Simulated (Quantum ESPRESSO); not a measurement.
## MnPt: which magnetic order is lowest

Aim: find out which collinear order of MnPt costs least.

Calculated with Quantum ESPRESSO 7.5; PBE; plane waves with GBRV 1.5 PBE potentials, no spin-orbit coupling.

Report form: the programs' logs are mostly left out.

## 1. The structure

It takes space group P4/mmm (No. 123, tetragonal). Conventional cell: a = 2.830 Å, b = 2.830 Å, c = 3.660 Å, α = 90.00°, β = 90.00°, γ = 90.00°. Mn has 8 Pt at 2.71 Å and 4 Mn at 2.83 Å nearest. Nearest to Pt lie 8 Mn at 2.71 Å and 4 Pt at 2.83 Å. Farther neighbours are not listed.

The cell comes from the Crystallography Open Database.

## 2. Start 1: ferro +

The signs are those of the starting moments on the seeded atoms, the atoms that are given a moment.

pw.in

```
&CONTROL
  calculation = 'scf'
  prefix = 'pwscf'
  outdir = './tmp'
  pseudo_dir = './pseudo'
  disk_io = 'nowf'
/
&SYSTEM
  ibrav = 0
  celldm(1) = 8
  nat = 2
  ntyp = 2
  ecutwfc = 40
  ecutrho = 280
  nbnd = 24
  occupations = 'smearing'
  smearing = 'fd'
  degauss = 0.00367493
  nspin = 2
  starting_magnetization(1) = 0.2333
  starting_magnetization(2) = 0
/
&ELECTRONS
  conv_thr = 4d-09
  electron_maxstep = 150
  mixing_beta = 0.3
/
ATOMIC_SPECIES
Mn     54.9380 mn_pbe_v1.5.uspp.F.UPF
Pt    195.0840 pt_pbe_v1.4.uspp.F.UPF
CELL_PARAMETERS alat
   0.6684906165864    0.0000000000000    0.0000000000000
   0.0000000000000    0.6684906165864    0.0000000000000
   0.0000000000000    0.0000000000000    0.8645497020163
ATOMIC_POSITIONS crystal
Mn      0.0000000000    0.0000000000    0.0000000000
Pt      0.5000000000    0.5000000000    0.5000000000
K_POINTS automatic
12 12 12 0 0 0
```

Launch:

```bash
$ OMP_NUM_THREADS=1 mpirun -n 4 pw.x -nk 4 -in pw.in > pw.out
```

Run time: 38 s. Hardware: 4 MPI ranks of Intel Xeon Platinum 8259CL at 2.50GHz (Skylake/Cascade Lake), shared host; peak memory 0.41 GiB.

Spin moment in the atom's sphere by atom:

```tsv
atom	spin moment in the atom's sphere (μB)
Mn1	3.77
Pt2	0.39
```

Numbers from this step:

| Property | Result |
| --- | --- |
| smearing term TS | 0.01027 eV |
| magnetization | 4.237 μB |
| absolute magnetization | 4.336 μB |
| final state | ferromagnetic |

Spin density in the ac plane at fractional y = 0.000, with atoms of Mn within 0.2 Å of it.

Ten even steps from '0' (0.0 e/Å³) to '9' (5.9 e/Å³):
```
984100000000148
652100000000125
221000000000012
000000000000000
000000000000000
000000000000000
000000000000000
000000000000000
000000000000000
000000000000000
000000000000000
000000000000000
000000000000000
000000000000000
000000000000000
000000000000000
221000000000012
652100000000125
984100000000148
996200000000269
```
Columns run along a (2.8 Å), rows up along c (3.7 Å). Atoms in or near the plane, at fractional coordinates: Mn at (0.00, 0.00).

Valence density in the ac plane at fractional y = 0.000, with atoms of Mn within 0.2 Å of it. It is the smooth field of the valence electrons, not physical close to the nuclei.

Values in e/Å³, 18 rows by 15 columns, each cell a mean:
```
17 19 12  4  1  0  0  0  0  0  0  1  4 12 19
14 11  5  2  1  0  0  0  0  0  0  1  2  5 11
 4  3  2  1  0  0  0  0  0  0  0  0  1  2  3
 1  1  1  0  0  0  0  0  0  0  0  0  0  1  1
 0  0  0  0  0  0  0  0  0  0  0  0  0  0  0
 0  0  0  0  0  0  0  0  0  0  0  0  0  0  0
 0  0  0  0  0  0  0  0  0  0  0  0  0  0  0
 0  0  0  0  0  0  0  0  0  0  0  0  0  0  0
 0  0  0  0  0  0  0  0  0  0  0  0  0  0  0
 0  0  0  0  0  0  0  0  0  0  0  0  0  0  0
 0  0  0  0  0  0  0  0  0  0  0  0  0  0  0
 0  0  0  0  0  0  0  0  0  0  0  0  0  0  0
 0  0  0  0  0  0  0  0  0  0  0  0  0  0  0
 1  1  1  0  0  0  0  0  0  0  0  0  0  1  1
 4  3  2  1  0  0  0  0  0  0  0  0  1  2  3
13 10  5  2  1  0  0  0  0  0  0  1  2  5 10
16 18 11  3  1  0  0  0  0  0  0  1  3 11 18
 6 17 15  5  1  0  0  0  0  0  0  1  5 15 17
```
Columns run along a (2.8 Å), rows up along c (3.7 Å). Atoms in or near the plane, at fractional coordinates: Mn at (0.00, 0.00).

## 3. Run 2 (antiferro q=(1/2,1/2,0) +−)

This order needs a doubled cell of 4 atoms. The wavevector q is in fractions of the reciprocal vectors of the crystal's primitive cell, as the cells of these inputs are built from it; moments change sign between cells as cos(2π q·R).

pw.in

```
&CONTROL
  calculation = 'scf'
  prefix = 'pwscf'
  outdir = './tmp'
  pseudo_dir = './pseudo'
  disk_io = 'nowf'
/
&SYSTEM
  ibrav = 0
  celldm(1) = 8
  nat = 4
  ntyp = 3
  ecutwfc = 40
  ecutrho = 280
  nbnd = 41
  occupations = 'smearing'
  smearing = 'fd'
  degauss = 0.00367493
  nspin = 2
  starting_magnetization(1) = 0.2333
  starting_magnetization(2) = -0.2333
  starting_magnetization(3) = 0
/
&ELECTRONS
  conv_thr = 8d-09
  electron_maxstep = 150
  mixing_beta = 0.3
/
ATOMIC_SPECIES
Mn1    54.9380 mn_pbe_v1.5.uspp.F.UPF
Mn2    54.9380 mn_pbe_v1.5.uspp.F.UPF
Pt    195.0840 pt_pbe_v1.4.uspp.F.UPF
CELL_PARAMETERS alat
   1.3369812331727    0.0000000000000    0.0000000000000
   0.6684906165864    0.6684906165864    0.0000000000000
   0.0000000000000    0.0000000000000    0.8645497020163
ATOMIC_POSITIONS crystal
Mn1     0.0000000000    0.0000000000    0.0000000000
Mn2     0.5000000000    0.0000000000    0.0000000000
Pt      0.0000000000    0.5000000000    0.5000000000
Pt      0.5000000000    0.5000000000    0.5000000000
K_POINTS automatic
6 12 12 0 0 0
```

Run time: 94 s. Hardware: 4 MPI ranks; peak memory 0.64 GiB; 6.2 min of CPU time.

Spin moment in the atom's sphere by atom:

```tsv
atom	spin moment in the atom's sphere (μB)
Mn1	3.72
Mn2	-3.72
Pt3	0.00
Pt4	0.00
```

Read from the output:

* smearing term TS: 0.004092 eV
* magnetization: 0 μB
* absolute magnetization: 7.898 μB
* final state: antiferromagnetic

Spin density in the bc plane at fractional x = 0.000, with atoms of Mn and Pt within 0.2 Å of it.

Ten even steps from '_' (0.0 e/Å³) to '@' (5.5 e/Å³), each cell a mean:
```
%%--..__________________::##
::..____________________..::
____________________________
____________________________
____________________________
____________________________
____________________________
____________________________
____________________________
..________________________..
**::____________________..++
@@++..__________________--@@
```
Columns run along b (4.0 Å), rows up along c (3.7 Å). Atoms in or near the plane, at fractional coordinates: Mn at (0.00, 0.00), Pt at (0.50, 0.50).

Valence density in the bc plane at fractional x = 0.000, with atoms of Mn and Pt within 0.2 Å of it. It is the smooth field of the valence electrons, not physical close to the nuclei.

Ten even steps from '0' (-4 e/Å³) to '9' (17 e/Å³), each cell a mean:
```
96222222222259
43222222222224
22222222222222
22222233322222
22222454432222
22223510532222
22223443532222
22222344322222
22222222222222
32222222222223
85222222222247
88322222222269
```
Columns run along b (4.0 Å), rows up along c (3.7 Å). Atoms in or near the plane, at fractional coordinates: Mn at (0.00, 0.00), Pt at (0.50, 0.50).

## 4. Run 3 (antiferro q=(0,0,1/2) +−)

The cell is doubled to 4 atoms to hold this order.

pw.in, as its differences from that of step 3:

```diff
@@ -33,11 +33,11 @@
 CELL_PARAMETERS alat
-   1.3369812331727    0.0000000000000    0.0000000000000
-   0.6684906165864    0.6684906165864    0.0000000000000
-   0.0000000000000    0.0000000000000    0.8645497020163
+   0.6684906165864    0.0000000000000    0.0000000000000
+   0.0000000000000    0.6684906165864    0.0000000000000
+   0.0000000000000    0.0000000000000    1.7290994040326
 ATOMIC_POSITIONS crystal
 Mn1     0.0000000000    0.0000000000    0.0000000000
-Mn2     0.5000000000    0.0000000000    0.0000000000
-Pt      0.0000000000    0.5000000000    0.5000000000
-Pt      0.5000000000    0.5000000000    0.5000000000
+Mn2     0.0000000000    0.0000000000    0.5000000000
+Pt      0.5000000000    0.5000000000    0.2500000000
+Pt      0.5000000000    0.5000000000    0.7500000000
 K_POINTS automatic
-6 12 12 0 0 0
+12 12 6 0 0 0
```

Run time: 87 s. Hardware: 4 MPI ranks; peak memory 0.63 GiB; 5.8 min of CPU time.

Spin moment in the atom's sphere by atom:

```tsv
atom	spin moment in the atom's sphere (μB)
Mn1	3.76
Mn2	-3.76
Pt3	0.00
Pt4	0.00
```

This step gave:

| Item | Value |
| --- | --- |
| smearing term TS | 0.02246 eV |
| magnetization | 0 μB |
| absolute magnetization | 8.158 μB |
| final state | antiferromagnetic |

## 5. Run 4, typed as antiferro q=(1/2,1/2,1/2) +−

The cell is doubled to 4 atoms to hold this order.

pw.in, as its differences from that of step 4:

```diff
@@ -33,11 +33,11 @@
 CELL_PARAMETERS alat
-   0.6684906165864    0.0000000000000    0.0000000000000
-   0.0000000000000    0.6684906165864    0.0000000000000
-   0.0000000000000    0.0000000000000    1.7290994040326
+   1.3369812331727    0.0000000000000    0.0000000000000
+   0.6684906165864    0.6684906165864    0.0000000000000
+   0.6684906165864    0.0000000000000    0.8645497020163
 ATOMIC_POSITIONS crystal
 Mn1     0.0000000000    0.0000000000    0.0000000000
-Mn2     0.0000000000    0.0000000000    0.5000000000
-Pt      0.5000000000    0.5000000000    0.2500000000
-Pt      0.5000000000    0.5000000000    0.7500000000
+Mn2     0.5000000000    0.0000000000    0.0000000000
+Pt      0.7500000000    0.5000000000    0.5000000000
+Pt      0.2500000000    0.5000000000    0.5000000000
 K_POINTS automatic
-12 12 6 0 0 0
+6 12 12 0 0 0
```

Run time: 95 s. Hardware: 4 MPI ranks; peak memory 0.64 GiB; 6.3 min of CPU time.

This step gave:

- smearing term TS: 0.01505 eV
- magnetization: 0 μB
- absolute magnetization: 7.789 μB
- final state: antiferromagnetic
- largest moment: 3.665 μB

## 6. Run 5, typed as antiferro q=(0,1/2,1/2) +−

The cell is doubled to 4 atoms to hold this order.

pw.in, as its differences from that of step 5:

```diff
@@ -33,11 +33,11 @@
 CELL_PARAMETERS alat
-   1.3369812331727    0.0000000000000    0.0000000000000
-   0.6684906165864    0.6684906165864    0.0000000000000
-   0.6684906165864    0.0000000000000    0.8645497020163
+   0.6684906165864    0.0000000000000    0.0000000000000
+   0.0000000000000    1.3369812331727    0.0000000000000
+   0.0000000000000    0.6684906165864    0.8645497020163
 ATOMIC_POSITIONS crystal
 Mn1     0.0000000000    0.0000000000    0.0000000000
-Mn2     0.5000000000    0.0000000000    0.0000000000
-Pt      0.7500000000    0.5000000000    0.5000000000
-Pt      0.2500000000    0.5000000000    0.5000000000
+Mn2     0.0000000000    0.5000000000    0.0000000000
+Pt      0.5000000000    0.0000000000    0.5000000000
+Pt      0.5000000000    0.5000000000    0.5000000000
 K_POINTS automatic
-6 12 12 0 0 0
+12 6 12 0 0 0
```

Run time: 2.5 min. Hardware: 4 MPI ranks; peak memory 0.77 GiB.

Numbers from this step:

- smearing term TS: 0.02421 eV
- magnetization: 0 μB
- absolute magnetization: 7.892 μB
- final state: antiferromagnetic
- largest moment: 3.712 μB

## 7. Run 6 (antiferro q=(0,1/2,0) +−)

The cell is doubled to 4 atoms to hold this order.

pw.in, as its differences from that of step 6:

```diff
@@ -35,3 +35,3 @@
    0.0000000000000    1.3369812331727    0.0000000000000
-   0.0000000000000    0.6684906165864    0.8645497020163
+   0.0000000000000    0.0000000000000    0.8645497020163
 ATOMIC_POSITIONS crystal
@@ -39,4 +39,4 @@
 Mn2     0.0000000000    0.5000000000    0.0000000000
-Pt      0.5000000000    0.0000000000    0.5000000000
-Pt      0.5000000000    0.5000000000    0.5000000000
+Pt      0.5000000000    0.2500000000    0.5000000000
+Pt      0.5000000000    0.7500000000    0.5000000000
 K_POINTS automatic
```

Elapsed: 2.7 min, on 4 MPI ranks; peak memory 0.8 GiB; 11 min of CPU time.

Numbers from this step:

```
smearing term TS       : 0.01286 eV
magnetization          : 0 μB
absolute magnetization : 7.982 μB
final state            : antiferromagnetic
largest moment         : 3.709 μB
```

## 8. Run 7, typed as no spin polarisation

pw.in

```
&CONTROL
  calculation = 'scf'
  prefix = 'pwscf'
  outdir = './tmp'
  pseudo_dir = './pseudo'
  disk_io = 'nowf'
/
&SYSTEM
  ibrav = 0
  celldm(1) = 8
  nat = 2
  ntyp = 2
  ecutwfc = 40
  ecutrho = 280
  nbnd = 23
  occupations = 'smearing'
  smearing = 'fd'
  degauss = 0.00367493
/
&ELECTRONS
  conv_thr = 4d-09
  electron_maxstep = 150
  mixing_beta = 0.3
/
ATOMIC_SPECIES
Mn     54.9380 mn_pbe_v1.5.uspp.F.UPF
Pt    195.0840 pt_pbe_v1.4.uspp.F.UPF
CELL_PARAMETERS alat
   0.6684906165864    0.0000000000000    0.0000000000000
   0.0000000000000    0.6684906165864    0.0000000000000
   0.0000000000000    0.0000000000000    0.8645497020163
ATOMIC_POSITIONS crystal
Mn      0.0000000000    0.0000000000    0.0000000000
Pt      0.5000000000    0.5000000000    0.5000000000
K_POINTS automatic
12 12 12 0 0 0
```

Wall time 20 s (4 MPI ranks); peak memory 0.33 GiB.

This step gave:

```yaml
smearing_term_ts: 0.04402 eV
final_state: non-magnetic (no spin polarisation)
```

## 9. A faulty input

As a test, an input with a fault in it is run.

pw.in

```
&CONTROL
  calculation = 'scf'
  prefix = 'pwscf'
  outdir = './tmp'
  pseudo_dir = './pseudo'
  disk_io = 'nowf'
/
&SYSTEM
  ibrav = 0
  nat = 2
  ntyp = 2
  ecutwfc = 40
  ecutrho = 280
  nbnd = 24
  occupations = 'smearing'
  smearing = 'fd'
  degauss = 0.00367493
  nspin = 2
  starting_magnetization(1) = 0.2333
  starting_magnetization(2) = 0
&ELECTRONS
  conv_thr = 4d-09
  electron_maxstep = 50
  mixing_beta = 0.3
/
ATOMIC_SPECIES
Mn     54.9380 mn_pbe_v1.5.uspp.F.UPF
Pt    195.0840 pt_pbe_v1.4.uspp.F.UPF
CELL_PARAMETERS angstrom
   2.8300000000    0.0000000000    0.0000000000
   0.0000000000    2.8300000000    0.0000000000
   0.0000000000    0.0000000000    3.6600000000
ATOMIC_POSITIONS crystal
Mn      0.0000000000    0.0000000000    0.0000000000
Pt      0.5000000000    0.5000000000    0.5000000000
K_POINTS automatic
12 12 12 0 0 0
```

Run time: 0.67 s. Hardware: 4 MPI ranks; peak memory 0.06 GiB.

The input was rejected at the start.

The program's message: “read_namelists (1): bad line in namelist &system: "&ELECTRONS" (error could be in the previous line)”

The fault put into the input: a namelist without its slash.

## 10. Energies of the orders

An order is kept where moments of 0.15 μB or more survive with the typed signs; meshes match where a doubled cell samples the same k points as the first cell.

Orders:

```tsv
start	final state	typed order kept	energy over the lowest (meV a seeded atom)	largest site moment (μB)	net moment (μB a cell of the first run)	mesh matched	CPU time (s)
ferro +	ferromagnetic	yes	343.6	3.766	4.237	yes	152.8
antiferro q=(1/2,1/2,0) +-	antiferromagnetic	yes	0	3.72	0	yes	374.1
antiferro q=(0,0,1/2) +-	antiferromagnetic	yes	279.5	3.757	0	yes	346
antiferro q=(1/2,1/2,1/2) +-	antiferromagnetic	yes	83.94	3.665	0	yes	377.5
antiferro q=(0,1/2,1/2) +-	antiferromagnetic	yes	298.9	3.712	0	yes	602.6
antiferro q=(0,1/2,0) +-	antiferromagnetic	yes	121.8	3.709	0	yes	644.5
no spin polarisation	non-magnetic	-	1311	0	0	yes	80.31
```

## 11. Summary of results

```yaml
lowest_state_found: antiferromagnetic (from antiferro q=(1/2,1/2,0) +-)
largest_site_moment: 3.72 μB
next_state_with_moments: antiferromagnetic, 83.9 meV a seeded atom higher
state_without_moments: 1311 meV a seeded atom higher
```

In words: Only these 7 starts were compared; other wavevectors, canted and longer-period orders were not.

[Logs and program files are shortened in this print: banners, set-up blocks, solver, clock and traceback lines can be left out without a mark of their own.]

[Logs are printed without paths, hosts, clocks, repeated set-up lines and the standing remarks that a program may print on its own settings, such as how far it seeks lower states.]

[Hosts, paths, dates, database ids (printed as entryN), source tags and the programs' standing remarks are cut or masked in the printed files.]

[Where a cell is said to come from a database of computed structures, the database is the Materials Project.]
